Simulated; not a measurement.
# Charge state +1 of Ca_Al in AlN (P6_3mc), part 3 of 3

How does the lattice of AlN (P6_3mc) respond to Ca_Al at charge +1, and which states lie at the filling edge? The model is a cell of 72 host atoms with 1 Al taken out and 1 Ca put in.

Plane-wave PAW DFT, r2SCAN and HSE06; relaxation and single points of a defect supercell at fixed charge in a uniform background.

So far. Step 4 (Single point on the relaxed structure): Under HSE06 at one point at (¼, ¼, ¼), the highest filled state is spin down, spread over 8 of 72 atoms, and the lowest empty one, 1.39 eV above it, is spin down, spread over 5 of 72 atoms.

## (4) Single point on the relaxed structure (continued)

Level of this step: plane-wave PAW DFT, HSE06; single point of a supercell at fixed charge in a uniform background; PAW set soft_1.

Contact couplings A = (2/3) μ0 ge μB gN μN ρs / (2S h), for each element's most abundant magnetic isotope:

```csv
atom,isotope,distance from the centre (Å),contact spin density (e/Å³),A (MHz)
Ca34,43Ca,0.14,1.44,-32.2
Al10,27Al,3.20,-0.196,-16.9
Al42,27Al,3.20,-0.195,-16.9
Al66,27Al,3.19,-0.169,-14.6
Al2,27Al,3.19,-0.169,-14.6
N11,14N,2.28,0.502,12.0
N43,14N,2.28,0.501,12.0
Al9,27Al,3.22,-0.123,-10.6
Al41,27Al,3.22,-0.123,-10.6
Al58,27Al,3.13,-0.0381,-3.3
```

Spin density in the ac plane at fractional y = 0.556, through the centre, with atoms of Al and N and Ca within 0.45 Å of it.

Values in units of 1e-2 e/Å³, 13 rows by 16 columns, each cell a mean:
```
 0.0  0.0  0.0  0.0  0.0  0.0  0.0  0.0  0.0  0.0  0.0  0.0  0.0  0.0  0.0  0.0
 0.0  0.0  0.0  0.0  0.0  0.0  0.0  0.0  0.0  0.0  0.0  0.0  0.0  0.0  0.0  0.0
 0.0  0.0  0.0  0.0  0.0  0.0  0.1  0.3  0.1  0.0  0.0  0.0  0.0  0.0  0.0  0.0
 0.0  0.1  0.0  0.0  0.0  0.0  0.3  0.8  0.1  0.0  0.0  0.0  0.1  0.0  0.0  0.0
 0.0  0.0  0.1  0.0  0.0  0.0  0.4  0.8  0.1  0.0  0.0  0.0  0.1  0.0  0.0  0.0
 0.0  0.0  0.0 -0.1  0.1  0.0  0.6  0.3  0.2  0.0  0.0  0.0  0.0  0.0  0.0  0.0
 0.2  0.0 -0.2  0.0  1.9  0.8  2.7  2.8  1.1  0.3  0.1  0.0  0.0  0.2  0.2  0.0
 0.2 -0.2 -0.3 -0.3  2.3  1.5  0.9  1.4  0.3  0.4  0.1 -0.1 -0.1  0.2  0.2  0.0
 0.0 -0.1 -0.1 -0.2  0.1  0.2 -0.1  0.0  0.0  0.0  0.0  0.0  0.0  0.0  0.0  0.0
 0.0  0.3  0.4  0.0 -0.1  0.0  1.0  1.2  0.1  0.0  0.0  0.0  0.0  0.0  0.0  0.0
 0.0  0.5  0.6  0.1  0.0  0.1  0.9  1.6  0.4  0.0  0.0  0.1  0.1  0.1  0.0  0.0
 0.1  0.3  0.1  0.0  0.0  0.0  0.1  0.4  0.2  0.0  0.0  0.0  0.0  0.0  0.0  0.0
 0.0  0.0  0.0  0.0  0.0  0.0  0.0  0.0  0.0  0.0  0.0  0.0  0.0  0.0  0.0  0.0
```
Columns run along a (9.3 Å), rows up along c (10.0 Å). Atoms in or near the plane, at fractional coordinates: Al at (0.10, 0.51), N at (0.11, 0.19), Al at (0.11, 0.00), N at (0.11, 0.69), Ca at (0.44, 0.49), N at (0.44, 0.20), Al at (0.45, 0.00), N at (0.44, 0.71), Al at (0.78, 0.50), N at (0.78, 0.19), Al at (0.78, 0.00), N at (0.78, 0.69).

Valence density in the ac plane at fractional y = 0.556, through the centre, with atoms of Al and N and Ca within 0.45 Å of it. It is the smooth field of the valence electrons, not physical close to the nuclei.

Ten steps, logarithmic in the rise over the least value, from '0' (0.1 e/Å³) to '9' (6.1 e/Å³), each cell a mean:
```
42002344432002444431013444
32112344432112344432123444
22111233321112233321112333
11111122222222222111111222
22333211234443211223332211
35665422346776422345664322
46887532357887422468886422
47887532357886422368886422
35776421135654211256765311
23454210023442100134543211
22222110146775201122222212
31001221269997322220002333
42002332369997433331013444
32112333247875334332123444
22111222113432223321112333
11111111111111112211111222
22332211123333211123332211
35665321246765321345654322
47887532357887422367886422
47887532357886422368886422
36776421245765311256775311
24554211123443210134543211
22222221222222211222222211
31001333321001333320002333
```
Columns run along a (9.3 Å), rows up along c (10.0 Å). Atoms in or near the plane, at fractional coordinates: Al at (0.10, 0.51), N at (0.11, 0.19), Al at (0.11, 0.00), N at (0.11, 0.69), Ca at (0.44, 0.49), N at (0.44, 0.20), Al at (0.45, 0.00), N at (0.44, 0.71), Al at (0.78, 0.50), N at (0.78, 0.19), Al at (0.78, 0.00), N at (0.78, 0.69).

Electrostatic potential energy in the ac plane at fractional y = 0.556, through the centre, with atoms of Al and N and Ca within 0.45 Å of it. With pseudopotentials it is smooth inside the atoms' cores, unlike the true potential.

Ten even steps from '0' (-40 eV) to '9' (11 eV), each cell a mean:
```
77997799977986899878986899
97667899987667999986668999
99889999999889999999899999
99999999999999999999999999
99999988899999988899999888
88768977886348877898689877
86104888883005888873027878
95003899995127999972017999
98547999999789999996469999
98778999998889999998778999
76876899974247899977877899
78997799850003899868996899
77886899850003899878986899
97667999874236899987668999
99999999988788999999899999
99999999999999999999999999
99999998999999988999999888
89778987898568977898789877
86115887883015887883027878
95003888983016999972017999
98447999998568999996459999
98778999998778999998789999
86776899986776899977777999
77997799978997799869996899
```
Columns run along a (9.3 Å; values clipped at the 3rd and 97th percentile), rows up along c (10.0 Å). Atoms in or near the plane, at fractional coordinates: Al at (0.10, 0.51), N at (0.11, 0.19), Al at (0.11, 0.00), N at (0.11, 0.69), Ca at (0.44, 0.49), N at (0.44, 0.20), Al at (0.45, 0.00), N at (0.44, 0.71), Al at (0.78, 0.50), N at (0.78, 0.19), Al at (0.78, 0.00), N at (0.78, 0.69).

## (5) Summary of results

```yaml
charge: +1
total_moment: 2.00 μB, locked in the input
energy_gained_in_the_first_finished_relaxation_of_this_state_as_set_up: 6.14 eV, from the randomly displaced start
largest_displacement_from_the_ideal_sites_hse06: 0.40 Å, counted against the far atoms
neighbours_of_ca34_hse06: N 2.16, N 2.21, N 2.21, N 2.23, N 2.87, Al 3.08, Al 3.10, Al 3.10 Å
move_of_ca34_off_its_site: 0.15 Å
highest_filled_state_at_the_first_k_point: spin down, spread over 8 of 72 atoms
lowest_empty_state_at_the_first_k_point: 1.39 eV above it, spin down, spread over 5 of 72 atoms
largest_moment_in_an_atom_s_sphere: 0.54 μB on N43, 2.3 Å from the centre; 1 other comes within a tenth of that
largest_contact_hyperfine_coupling: -32 MHz (43Ca, Ca34)
```

**Reading.** At charge +1 the cell relaxes by 6.14 eV from its start (a figure that depends in part on that start) in its first finished relaxation; after the last one (HSE06) atoms stand up to 0.40 Å from the ideal sites; at the first k-point the highest filled state is spread over 8 of 72 atoms and the lowest empty one lies 1.39 eV above it. The energy fell by 6.136 eV from the randomly displaced start; against the sites as typed, N43 ends farthest off, by 0.36 Å, once the mean shift is taken out. Under HSE06, from the first step to the last the energy fell by 0.081 eV, and the largest move was 0.09 Å (N35). Judged within 0.08 Å, the space group went from P3m1 to Cm. What this leaves open: one k-point off the zone centre stands for the whole zone.

Wall times in the study that this comes from, which may hold more runs than are used here, on shared hosts:

| run | level | formula | atoms | charge | k-mesh | cutoff | hardware | runs | wall time |
| --- | --- | --- | --- | --- | --- | --- | --- | --- | --- |
| relaxation of atoms | r2SCAN | CaAl35N36 | 72 | -1 to +1 | 1×1×1 | 500 eV | 8 threads of Arm Neoverse V1 | 2 | 61 s to 2.2 min each |
| relaxation of atoms | r2SCAN, spin-polarised | CaAl35N36 | 72 | 0 to +1 | 1×1×1 | 500 eV | 8 threads of Arm Neoverse V1 | 2 | 4.4 to 4.6 min each |
| write-host-input (post-processing) | – | AlN | 4 | 0 | – | – | 8 threads of Arm Neoverse V1 | 3 | 0.48 to 1.8 s each |
| relaxation of atoms | r2SCAN | AlN | 8 | 0 | 3×3×1 | 500 eV | 8 threads of Arm Neoverse V1 | 1 | 1.9 s |
| relaxation of atoms | HSE06 | CaAl35N36 | 72 | -1 to +1 | 1×1×1 | 420 eV | 8 threads of Arm Neoverse V1 | 2 | 92 s to 11 min each |
| relaxation of atoms | HSE06, spin-polarised | CaAl35N36 | 72 | 0 to +1 | 1×1×1 | 420 eV | 8 threads of Arm Neoverse V1 | 2 | 13 to 23 min each |
| relaxation of atoms | HSE06 | AlN | 36 | 0 | 1×1×2 | 420 eV | 8 threads of Arm Neoverse V1 | 1 | 42 s |
| SCF, from a saved state | HSE06 | CaAl35N36 | 72 | -1 to +1 | 1×1×1 | 420 eV | 8 threads of Arm Neoverse V1 | 2 | 75 to 77 s each |
| SCF and fields at the nuclei, from a saved state | HSE06, spin-polarised | CaAl35N36 | 72 | 0 to +1 | 1×1×1 | 420 eV | 8 threads of Arm Neoverse V1 | 2 | 3 to 3.1 min each |
| SCF | HSE06 | AlN | 36 | 0 | 1×1×1 to 1×1×2 | 420 eV | 8 threads of Arm Neoverse V1 | 2 | 6.7 to 24 s each |
| cell relaxation | r2SCAN | AlN | 4 | 0 | 10×10×6 | 500 eV | 4 threads of Arm Neoverse V1 | 1 | 6.7 s |
| DFPT phonons | PBEsol | AlN | 4 | 0 | 9×9×5 | 420 eV | 4 threads of Arm Neoverse V1 | 1 | 24 s |
| relaxation of atoms | r2SCAN | AlN | 72 | 0 | 1×1×1 | 500 eV | 8 threads of Arm Neoverse V2 | 1 | 19 s |

Each time is that of one step. Some steps read the files of earlier runs, which need not all be listed here.

[Logs are printed without paths, hosts, clocks, repeated set-up lines and the standing remarks that a program may print on its own settings, such as how far it seeks lower states.]

[Hosts, paths, dates, database ids (printed as entryN), source tags and the programs' standing remarks are cut or masked in the printed files.]

[A defect's name tells the site on which it was built; relaxed atoms can leave that site.]

[For some hosts the program warned that the k-mesh of the response run may be too coarse for force constants and the static dielectric constant; such warnings are not shown here.]
